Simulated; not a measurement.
**Angle-resolved view of monolayer H-MoSe2**

How far below the vacuum do the levels of monolayer H-MoSe2 lie, and where along the normal do they sit?

From the literature, measured:
- Band energy, valence band apex at Gamma against Fermi level: -2.3 eV (ARPES, He I; about one layer on sapphire(001), Se cap removed; 300 K; relative to the Fermi level, so depends on doping, substrate and possible charging). “Large-area epitaxial growth of MoSe2 via an incandescent molybdenum source”, 2015, arxiv:1509.02694.
- Band energy, STS feature V3 (band 2 along Gamma-K), depth below VBM: 1.1 eV (STS dI/dV peak; MBE ~0.8 ML film on epitaxial bilayer graphene; 5 K; Broadened STS peak covering two flat regions of band 2 (ARPES 1.08 and 1.20 eV)). “Observation of giant bandgap renormalization and excitonic effects in a monolayer transition metal dichalcogenide semiconductor”, 2014, arxiv:1404.2331.
- Work function, local work function difference between wire and hole regions (not absolute): 0.16 eV (field emission resonance spectroscopy with STM; MBE-grown islands on hBN nanomesh on Ru(0001); 77 K; Work function difference approximated from first field emission resonance peak; modulation imposed by underlying hBN/Ru moiré, not an absolute work function). “Band gap renormalization and work function tuning in MoSe2/hBN/Ru(0001) heterostructures”, 2016, arxiv:1609.01777.

Program: an electronic-structure code. Level of theory: DFT, PBEsol, plane-wave PAW, default files, scalar-relativistic. Results are calculated unless marked as measured.

### Step 1. The starting structure

The cell holds 3 atoms: 2 Se and 1 Mo. Cell: a = 3.292 Å, b = 3.292 Å, c = 18.226 Å, α = 90.0°, β = 90.0°, γ = 120.0°. It derives from MoSe2. How the cell was made: sheets cut from a layered crystal; 1 sheet; fields of 0 to 0.4 V/Å follow. Regions: L1, 1 atom (1 Se); L2, 1 atom (1 Mo); L3, 1 atom (1 Se). Vacuum lies along c.

### Step 2. Relaxing the atoms

Levels and vacuum steps follow bond lengths, so the atoms are relaxed first. A dispersion term is on.

The input, input.yaml:

```yaml
crystal:
  lattice:
    - [3.292001893, 0.0, 0.0]
    - [-1.646000946, 2.850957268, 0.0]
    - [0.0, 0.0, 18.2255359994]
  atoms:
    - { symbol: Se, position: [0.0, 0.0, 0.588489469] }
    - { symbol: Mo, position: [0.333333333, 0.666666667, 0.499822666] }
    - { symbol: Se, position: [0.0, 0.0, 0.411510531] }
kpoints:
  mp_grid: { grid: [6, 6, 1] }
scf:
  occupations: { method: fermi_dirac, width: 0.02 }
  n_extra_bands: 8
hamiltonian:
  xc: pbesol
  pseudopotentials: { kind: paw }
  dispersion: d3bj
output:
  forces: true
  write_potential: true
  volumetric_format: []
relax:
  f_tol: 0.03
  max_steps: 45
```

Launch:

```bash
$ dft run input.yaml --threads 4 --pin off --max-ram 11264MiB --backend cpu --events-out ev --progress --plain --runs-dir out
```

Numbers of over 12 decimals in the logs are rounded to 6 here.

Output:

```text
scf.n_extra_bands = 8 over 23 filled bands (N_el = 46.0): the run solves 31 bands
Engine: dft, aarch64-unknown-linux-gnu
Pseudopotentials: kind: paw
Pseudopotential: Se, paw, valence charge 16, recommended cutoff 420 eV (normal), Se.paw
Pseudopotential: Mo, paw, valence charge 14, recommended cutoff 420 eV (normal), Mo.paw
Functional definition: PBEsol
  exchange = pbesol_x
  correlation = pbesol_c
Crystal: 3 atoms, lattice volume = 171.053 Å³
Basis set: ecut = 420 eV, 3397 PW (Γ), exchange–correlation on 48×48×250 points (8 copies of the dense FFT grid, shifted against one another)
Bands: 31, of which v1, the nominal top of the filled ones, is band 23 counted from 1 (22 counted from 0)
Symmetry: 6 space group operations
Space group: P3m1 (ITA 156), of the structure as read, at distance tolerance 5.6e-5 Å
k-points: 7 of 36 (time reversal used)
Non-local potential: Se, projectors of the file, l = 0: 2, l = 1: 2, l = 2: 3, l = 3: 1
Non-local potential: Mo, projectors of the file, l = 0: 3, l = 1: 2, l = 2: 2, l = 3: 1
PAW form: soft (Blöchl's): semilocal exchange-correlation on the pseudo side does not see the compensation charge
PAW frozen core: Se, regenerated for the run's functional, and the local potential with it (the file was generated under x = pbe(κ = 0.804, μ = 0.219515), c = pbe(β = 0.066725))
PAW frozen core: Mo, regenerated for the run's functional, and the local potential with it (the file was generated under x = pbe(κ = 0.804, μ = 0.219515), c = pbe(β = 0.066725))
PAW one-centre angular grid: Se, 590 points (default); XC on 64 Gauss nodes
PAW one-centre angular grid: Mo, 590 points (default); XC on 64 Gauss nodes
Initial density: superposition of atomic densities (neutral atoms: chi_scale 0, normalization atom), corrected by the library's trained network
Initial wavefunctions: pseudopotential atomic-orbital guess
Functional: x = pbesol(κ = 0.804, μ = 0.123457), c = pbesol(β = 0.046)
SCF iter   1: F=—  HF=-15748.803768 eV  |F-HF|=—  |Δ(HF+E_count)|=         —  Δρ=3.26e-3  dr2=7.09e-3  ethr=1.77e-3  ⟨swp⟩=9.1  Hψ=1084  notcnv=0
preconditioner: auto → none  [insulator: Δε(μ)=1.448 eV  Ē_g=10.135 eV  σ=0.020 eV  W_gap=1.00  n_scr=12 (ndim 8)  ℏωp=12.0 eV  f_vac=0.639  D(μ)=0.00/eV (n_scr^D=0)  ε∞_Penn≈2.4]
SCF iter   2: F=—  HF=-15748.805863 eV  |F-HF|=—  |Δ(HF+E_count)|=   2.09e-3  Δρ=1.75e-3  dr2=3.65e-3  ethr=1.54e-5  ⟨swp⟩=4.0  Hψ=568  notcnv=0  defer=25
SCF iter   3: F=—  HF=-15748.809849 eV  |F-HF|=—  |Δ(HF+E_count)|=   3.99e-3  Δρ=2.05e-3  dr2=2.20e-2  ethr=7.93e-6  ⟨swp⟩=2.0  Hψ=303  notcnv=0  defer=25  recentre
SCF iter   4: F=—  HF=-15748.807243 eV  |F-HF|=—  |Δ(HF+E_count)|=   2.61e-3  Δρ=4.78e-4  dr2=1.70e-4  ethr=7.93e-6  ⟨swp⟩=2.0  Hψ=273  notcnv=0  defer=25
SCF iter   5: F=—  HF=-15748.807490 eV  |F-HF|=—  |Δ(HF+E_count)|=   2.48e-4  Δρ=2.53e-4  dr2=1.03e-3  ethr=3.70e-7  ⟨swp⟩=3.4  Hψ=435  notcnv=0  defer=25
SCF iter   6: F=—  HF=-15748.807383 eV  |F-HF|=—  |Δ(HF+E_count)|=   1.07e-4  Δρ=4.00e-5  dr2=4.39e-6  ethr=3.70e-7  ⟨swp⟩=2.0  Hψ=246  notcnv=0  defer=25
SCF iter   7: F=-15748.807383 eV  HF=-15748.807383 eV  |F-HF|=6.92e-8  |Δ(HF+E_count)|=   2.41e-9  Δρ=1.35e-5  dr2=1.91e-7  ethr=9.55e-9  ⟨swp⟩=12.0  Hψ=1803  notcnv=0
SCF 1 converged in 7 iterations: F = -15748.807383 eV  dr2 = 1.91e-7
  greatest PAW one-centre occupation: 1.000 electrons in one spin orbital (limit 2), on the Se atom at site 2 (counted from 0), in its partial waves of l = 2
relax step   1: F+E_penalty+E_count = -15748.80738300 eV  Δ(F+E_penalty+E_count) = +0.000e0 eV  max|allowed force component| = 7.366e-1 eV/Å  Δτ_max = 0.0000 Å  (7 SCF iters, dr2 threshold 2.25e-5 eV, accepted)
Initial density: handed on by an earlier stage of this run
Initial wavefunctions: those handed on with the density
iter 1 solved again at ethr=9.40e-5 eV; its pass at ethr=3.10e-3 eV (dr2=4.33e-2 eV) is discarded
SCF iter   1: F=—  HF=-15748.814832 eV  |F-HF|=—  |Δ(HF+E_count)|=         —  Δρ=3.76e-3  dr2=3.81e-2  ethr=9.40e-5  ⟨swp⟩=2.0  Hψ=834  notcnv=0  defer=25
preconditioner: auto → none  [insulator: Δε(μ)=1.528 eV  Ē_g=9.895 eV  σ=0.020 eV  W_gap=1.00  n_scr=12 (ndim 8)  ℏωp=12.0 eV  f_vac=0.630  D(μ)=0.00/eV (n_scr^D=0)  ε∞_Penn≈2.5]
SCF iter   2: F=—  HF=-15748.834679 eV  |F-HF|=—  |Δ(HF+E_count)|=   1.98e-2  Δρ=6.23e-3  dr2=2.19e-1  ethr=8.28e-5  ⟨swp⟩=3.0  Hψ=335  notcnv=0  defer=25  recentre
SCF iter   3: F=—  HF=-15748.810019 eV  |F-HF|=—  |Δ(HF+E_count)|=   2.47e-2  Δρ=2.14e-3  dr2=1.14e-2  ethr=8.28e-5  ⟨swp⟩=3.0  Hψ=337  notcnv=0  defer=25
SCF iter   4: F=—  HF=-15748.808284 eV  |F-HF|=—  |Δ(HF+E_count)|=   1.74e-3  Δρ=4.70e-4  dr2=3.68e-4  ethr=2.49e-5  ⟨swp⟩=2.0  Hψ=290  notcnv=0  defer=25
SCF iter   5: F=—  HF=-15748.808436 eV  |F-HF|=—  |Δ(HF+E_count)|=   1.52e-4  Δρ=3.70e-4  dr2=1.61e-3  ethr=7.99e-7  ⟨swp⟩=2.6  Hψ=299  notcnv=0  defer=25
SCF iter   6: F=—  HF=-15748.808287 eV  |F-HF|=—  |Δ(HF+E_count)|=   1.49e-4  Δρ=9.85e-5  dr2=1.14e-5  ethr=7.99e-7  ⟨swp⟩=2.0  Hψ=249  notcnv=0  defer=25
SCF iter   7: F=-15748.808288 eV  HF=-15748.808288 eV  |F-HF|=2.55e-7  |Δ(HF+E_count)|=   1.39e-6  Δρ=1.64e-5  dr2=4.65e-7  ethr=2.48e-8  ⟨swp⟩=12.0  Hψ=1853  notcnv=0
SCF 2 converged in 7 iterations: F = -15748.808288 eV  dr2 = 4.65e-7
  greatest PAW one-centre occupation: 1.000 electrons in one spin orbital (limit 2), on the Se atom at site 0 (counted from 0), in its partial waves of l = 2
relax step   2: F+E_penalty+E_count = -15748.80828823 eV  Δ(F+E_penalty+E_count) = -9.052e-4 eV  max|allowed force component| = 6.541e-1 eV/Å  Δτ_max = 0.0786 Å  (7 SCF iters, dr2 threshold 3.39e-5 eV, accepted)
SCF iter   1: F=—  HF=-15748.835267 eV  |F-HF|=—  |Δ(HF+E_count)|=         —  Δρ=1.93e-3  dr2=9.61e-3  ethr=2.31e-4  ⟨swp⟩=4.1  Hψ=507  notcnv=0  defer=25
preconditioner: auto → none  [insulator: Δε(μ)=1.480 eV  Ē_g=10.012 eV  σ=0.020 eV  W_gap=1.00  n_scr=12 (ndim 8)  ℏωp=12.0 eV  f_vac=0.637  D(μ)=0.00/eV (n_scr^D=0)  ε∞_Penn≈2.4]
SCF iter   2: F=—  HF=-15748.838916 eV  |F-HF|=—  |Δ(HF+E_count)|=   3.65e-3  Δρ=2.86e-3  dr2=4.45e-2  ethr=2.09e-5  ⟨swp⟩=2.6  Hψ=390  notcnv=0  defer=25
SCF iter   3: F=—  HF=-15748.833600 eV  |F-HF|=—  |Δ(HF+E_count)|=   5.32e-3  Δρ=7.97e-4  dr2=3.11e-3  ethr=2.09e-5  ⟨swp⟩=2.6  Hψ=278  notcnv=0  defer=25
SCF iter   4: F=—  HF=-15748.833244 eV  |F-HF|=—  |Δ(HF+E_count)|=   3.55e-4  Δρ=2.34e-4  dr2=1.42e-4  ethr=6.77e-6  ⟨swp⟩=2.0  Hψ=242  notcnv=0  defer=25
SCF iter   5: F=—  HF=-15748.833314 eV  |F-HF|=—  |Δ(HF+E_count)|=   6.94e-5  Δρ=2.14e-4  dr2=7.53e-4  ethr=3.08e-7  ⟨swp⟩=2.6  Hψ=272  notcnv=0  defer=25
SCF iter   6: F=-15748.833234 eV  HF=-15748.833234 eV  |F-HF|=9.04e-8  |Δ(HF+E_count)|=   7.94e-5  Δρ=4.80e-5  dr2=2.06e-6  ethr=5.81e-8  ⟨swp⟩=11.3  Hψ=1734  notcnv=0
SCF 3 converged in 6 iterations: F = -15748.833234 eV  dr2 = 2.06e-6
relax step   3: F+E_penalty+E_count = -15748.83323436 eV  Δ(F+E_penalty+E_count) = -2.495e-2 eV  max|allowed force component| = 3.679e-2 eV/Å  Δτ_max = 0.0414 Å  (6 SCF iters, dr2 threshold 2.67e-5 eV, accepted)
SCF iter   1: F=—  HF=-15748.833423 eV  |F-HF|=—  |Δ(HF+E_count)|=         —  Δρ=9.07e-5  dr2=1.96e-5  ethr=4.27e-7  ⟨swp⟩=2.3  Hψ=412  notcnv=0  defer=25
preconditioner: auto → none  [insulator: Δε(μ)=1.500 eV  Ē_g=10.018 eV  σ=0.020 eV  W_gap=1.00  n_scr=12 (ndim 8)  ℏωp=12.0 eV  f_vac=0.636  D(μ)=0.00/eV (n_scr^D=0)  ε∞_Penn≈2.4]
SCF iter   2: F=—  HF=-15748.833302 eV  |F-HF|=—  |Δ(HF+E_count)|=   1.21e-4  Δρ=1.18e-4  dr2=7.38e-5  ethr=4.26e-8  ⟨swp⟩=2.0  Hψ=352  notcnv=0  defer=25
SCF iter   3: F=—  HF=-15748.833294 eV  |F-HF|=—  |Δ(HF+E_count)|=   7.86e-6  Δρ=4.58e-5  dr2=1.29e-5  ethr=4.26e-8  ⟨swp⟩=2.0  Hψ=242  notcnv=0  defer=25
SCF iter   4: F=—  HF=-15748.833292 eV  |F-HF|=—  |Δ(HF+E_count)|=   1.62e-6  Δρ=1.32e-5  dr2=7.34e-7  ethr=2.81e-8  ⟨swp⟩=1.9  Hψ=205  notcnv=0  defer=25
SCF iter   5: F=—  HF=-15748.833292 eV  |F-HF|=—  |Δ(HF+E_count)|=   9.00e-9  Δρ=7.91e-6  dr2=1.07e-6  ethr=1.60e-9  ⟨swp⟩=2.1  Hψ=247  notcnv=0  defer=25
SCF iter   6: F=-15748.833292 eV  HF=-15748.833292 eV  |F-HF|=6.09e-9  |Δ(HF+E_count)|=   1.15e-7  Δρ=1.46e-6  dr2=7.18e-9  ethr=2.17e-10  ⟨swp⟩=9.1  Hψ=1362  notcnv=0
SCF 4 converged in 6 iterations: F = -15748.833292 eV  dr2 = 7.18e-9
relax step   4: F+E_penalty+E_count = -15748.83329214 eV  Δ(F+E_penalty+E_count) = -5.778e-5 eV  max|allowed force component| = 1.751e-3 eV/Å  Δτ_max = 0.0019 Å  (6 SCF iters, accepted)
NSCF: frozen V_eff on 7 k-points
the band table was solved once a step of the walk had ended and its energy, with any forces and stress, was formed, with the checks that follow a solve (1344 applications of the Hamiltonian). They found nothing against the state; the energy, forces and stress were not computed again (output.eigenvalues in the input reference)
SCF converged after 6 iterations
Free energy (F): -15748.833292 eV
Harris-Foulkes:  -15748.833292 eV  (|F-HF|=6.09e-9)
Internal energy: -15748.833292 eV  (E = F + TS)
E sigma→0 (E₀):  -15748.833292 eV
Fermi energy:    1.480898 eV
--- Per-component energies (eV) ---
  E_band       = -1333.260454
  E_kinetic    = 679.725881
  E_local      = -37724.992925  (includes V_loc(G=0)·N_el)
  E_nonlocal   = -1039.929512
  E_hartree    = 18443.825768
  E_xc         = -389.891200
  E_vxc        = -425.698430  (∫ρ·V_xc dr)
  E_paw        = -6879.805171  (= ΣΔE_a)
  E_vpaw       = 289.984079  (= ΣTr[D̂ρ^β])
  E_aug_tail   = -0.001148  (compensation charges beyond the density's cutoff)
  E_ewald      = 11160.853570
  E_disp       = -0.844754  (pairwise vdW)
  E_core_change = 2.226200  (= ΣΔE_core)
  E_smearing   = -0.000000  (= −TS)
  E_closure    = -0.000000  (closes the sum)
  Σ components = -15748.833292   (vs F -15748.833292, Δ=0.00e0)
--- Forces (eV/Å), atoms counted from 1 ---
  atom   1  Se    -0.00000000    -0.00000000    -0.00148385
  atom   2  Mo     0.00000000     0.00000000     0.00175772
  atom   3  Se    -0.00000000     0.00000000    -0.00025396
  max |Σ_I F_I| component: 1.99e-5 eV/Å
--- Band table (eV; the first three rows and the last of 7) ---
  k-point 0: bands = [... 19 lower, -1.0936, -0.4429, -0.4429, 0.4867, 3.6721, 3.6721, 3.9522, 3.9522, ... 4 higher]
  k-point 1: bands = [... 19 lower, -1.0928, -0.9797, -0.2566, 0.2880, 2.8817, 3.1175, 3.4453, 4.1634, ... 4 higher]
  k-point 2: bands = [... 19 lower, -1.7696, -0.8981, -0.3020, -0.2824, 2.7358, 2.8019, 3.8131, 4.7410, ... 4 higher]
  k-point 6: bands = [... 19 lower, -2.6930, -2.2321, -1.3649, 0.7315, 2.2303, 3.3774, 3.9240, 5.2572, ... 4 higher]
--- Relaxed structure (4 steps of the walk, 4 accepted, 0 SCFs on fresh bases) ---
  F+E_penalty+E_count = -15748.83329214 eV   max|allowed force component| = 1.751e-3 eV/Å
  atoms:
    - { symbol: Se, position: [-2.3838093197465534e-17, -1.2335811399084736e-17, 0.590524] }
    - { symbol: Mo, position: [0.333333, 0.666667, 0.499939] }
    - { symbol: Se, position: [-2.555266030836084e-17, -1.2335811399084736e-17, 0.409360] }
```

It took 4.8 s on 4 threads of Arm Neoverse V1, shared host; peak memory 0.46 GiB.

Relaxation path:

| step | energy less that of the first step (eV) | largest force component (eV/Å) |
| --- | --- | --- |
| 1 | 0.0000 | 0.7366 |
| 2 | -0.0009 | 0.6541 |
| 3 | -0.0259 | 0.0368 |
| 4 | -0.0259 | 0.0018 |

Forces are held to the 6 operations that the run works with; a distortion that breaks them can't arise in this run.

The atoms that moved most (Å):

| atom | dx | dy | dz | length |
| --- | --- | --- | --- | --- |
| Se3 | 0.000 | 0.000 | -0.039 | 0.039 |
| Se1 | 0.000 | 0.000 | 0.037 | 0.037 |

Final coordinates:

```xyz
3
Lattice="3.2920 0.0000 0.0000 -1.6460 2.8510 0.0000 0.0000 0.0000 18.2255" Properties=species:S:1:pos:R:3
Se    0.0000    0.0000   10.7626
Mo    0.0000    1.9006    9.1116
Se    0.0000    0.0000    7.4608
```

A gap read on the k-mesh alone can miss the band edges.

Numbers from this step:

```
free energy                                                         : -15748.8333 eV
Fermi energy                                                        : 1.481 eV
symmetry operations                                                 : 6
gap on the k-mesh                                                   : 1.499 eV
ionisation potential, upper face                                    : 5.395 eV
upper vacuum level less the lowest empty level (Kohn–Sham affinity) : 3.896 eV
ionisation potential, lower face                                    : 5.395 eV
```

The relaxation ends 8.6 meV an atom lower, with a largest force component of 0.0018 eV/Å.

### Step 3. Bands by layer

The main run: bands along the zone's path, the projected DOS and the planar potential.

The input, input.yaml:

```yaml
crystal:
  lattice:
    - [3.2920018926, -3.0e-10, 0.0]
    - [-1.6460009461, 2.8509572685, 0.0]
    - [0.0, 0.0, 18.2255359994]
  atoms:
    - { symbol: Se, position: [0.0, 0.0, 0.5905236135] }
    - { symbol: Mo, position: [0.3333333333, 0.6666666667, 0.4999386044] }
    - { symbol: Se, position: [0.0, 0.0, 0.4093604481] }
kpoints:
  mp_grid: { grid: [12, 12, 1] }
scf:
  occupations: { method: fermi_dirac, width: 0.02 }
  n_extra_bands: 8
hamiltonian:
  xc: pbesol
  pseudopotentials: { kind: paw }
output:
  forces: true
  write_potential: true
  volumetric_format: []
  dos:
    projected: true
    de: 0.05
    e_range: [-30, 12]
    method: { smearing: { sigma: 0.12, scheme: gaussian } }
  eigenstates:
    kpoints:
      - [0.33333333, 0.33333333, 0.0]
      - [0.31666667, 0.31666667, 0.0]
      - [0.3, 0.3, 0.0]
      - [0.28333333, 0.28333333, 0.0]
      - [0.26666667, 0.26666667, 0.0]
      - [0.25, 0.25, 0.0]
      # [... 40 more points ...]
      - [0.36666667, 0.26666667, 0.0]
      - [0.35, 0.3, 0.0]
    e_range: [-8.0, 6.0]
    unfold:
      supercell_matrix: [[1, 0, 0], [0, 1, 0], [0, 0, 1]]
      layers:
        axis: 3
        edges: [0.189888, 0.432005, 0.467021, 0.532863, 0.567967, 0.809996]
```

Output:

```text
Warning: the atoms were moved onto the symmetric positions of the space group found under crystal.symmetry.tolerance 1.0e-5 (fractional; no operation is sought that the atoms, as they stand in a round, miss by more than twice it, and no atom is moved by as much as it), and the run uses the moved positions. Before a round's move an operation carried an atom to 8.33e-5 Å from where it should land, the largest such dist [...]
[...]
Crystal: 3 atoms, lattice volume = 171.053 Å³
Basis set: ecut = 420 eV, 3397 PW (Γ), exchange–correlation on 48×48×250 points (8 copies of the dense FFT grid, shifted against one another)
Bands: 31, of which v1, the nominal top of the filled ones, is band 23 counted from 1 (22 counted from 0)
Symmetry: 12 space group operations
[...]
k-points: 19 of 144 (time reversal used)
[...]
SCF iter   1: F=—  HF=-15747.986384 eV  |F-HF|=—  |Δ(HF+E_count)|=         —  Δρ=3.29e-3  dr2=6.99e-3  ethr=1.77e-3  ⟨swp⟩=9.3  Hψ=2976  notcnv=0  defer=2
[...]
SCF iter   7: F=-15747.989930 eV  HF=-15747.989930 eV  |F-HF|=2.75e-8  |Δ(HF+E_count)|=   6.13e-8  Δρ=3.55e-6  dr2=9.90e-9  ethr=2.17e-10  ⟨swp⟩=17.8  Hψ=4676  notcnv=0
SCF 1 converged in 7 iterations: F = -15747.989930 eV  dr2 = 9.90e-9
[...]
NSCF: frozen V_eff on 48 k-points
WARN: The output density's exchange-correlation potential varies sharply where the density is thin. Do not read a vacuum level from v_tot or v_xc, or from such a field of the output density. On a cell that repeats whose density bears no net charge and no dipole along the vacuum's axis use v_es (v_loc + v_h of the components); under efield.dipole_correction with no amplitude use v_es + v_field, which holds any externa [...]
SCF converged after 7 iterations
Free energy (F): -15747.989930 eV
[...]
Internal energy: -15747.989930 eV  (E = F + TS)
E sigma→0 (E₀):  -15747.989930 eV
Fermi energy:    1.480253 eV
[...]
--- Forces (eV/Å), atoms counted from 1 ---
  atom   1  Se    -0.00000000     0.00000000     0.05743879
  atom   2  Mo    -0.00000000     0.00000000     0.00000000
  atom   3  Se    -0.00000000     0.00000000    -0.05743879
  max |Σ_I F_I| component: 1.39e-17 eV/Å
--- Band table (eV; the first three rows and the last of 19) ---
  k-point 0: bands = [... 19 lower, -1.0941, -0.4431, -0.4431, 0.4867, 3.6716, 3.6716, 3.9512, 3.9512, ... 4 higher]
  k-point 1: bands = [... 19 lower, -1.3691, -0.6022, -0.2629, 0.4558, 3.3905, 3.5146, 3.8002, 3.8229, ... 4 higher]
  k-point 2: bands = [... 19 lower, -1.0939, -0.9799, -0.2571, 0.2878, 2.8807, 3.1172, 3.4442, 4.1630, ... 4 higher]
  k-point 18: bands = [... 19 lower, -2.6939, -2.2325, -1.3655, 0.7300, 2.2304, 3.3770, 3.9225, 5.2571, ... 4 higher]
```

Wall time 8.5 s (4 threads); peak memory 0.54 GiB.

This step gave:

```
free energy                                    : -15747.9899 eV
Fermi energy                                   : 1.480 eV
symmetry operations                            : 12
gap on the k-mesh                              : 1.500 eV
zero of energy                                 : valence-band maximum
share of occupied states in no projected shell : 0.0095 of the occupied states in the window
ionisation potential, upper face               : 5.396 eV
ionisation potential, lower face               : 5.396 eV
```

(Part 1 of 4 ends here.)

[Logs are printed without paths, hosts, clocks, repeated set-up lines and the standing remarks that a program may print on its own settings, such as how far it seeks lower states.]

[Hosts, paths, dates, database ids (printed as entryN), source tags and the programs' standing remarks are cut or masked in the printed files.]

[Maps of the electrostatic potential energy from the program leave out the sawtooth potential of an applied field or a dipole correction, so their vacuum need not be flat; work functions include it.]
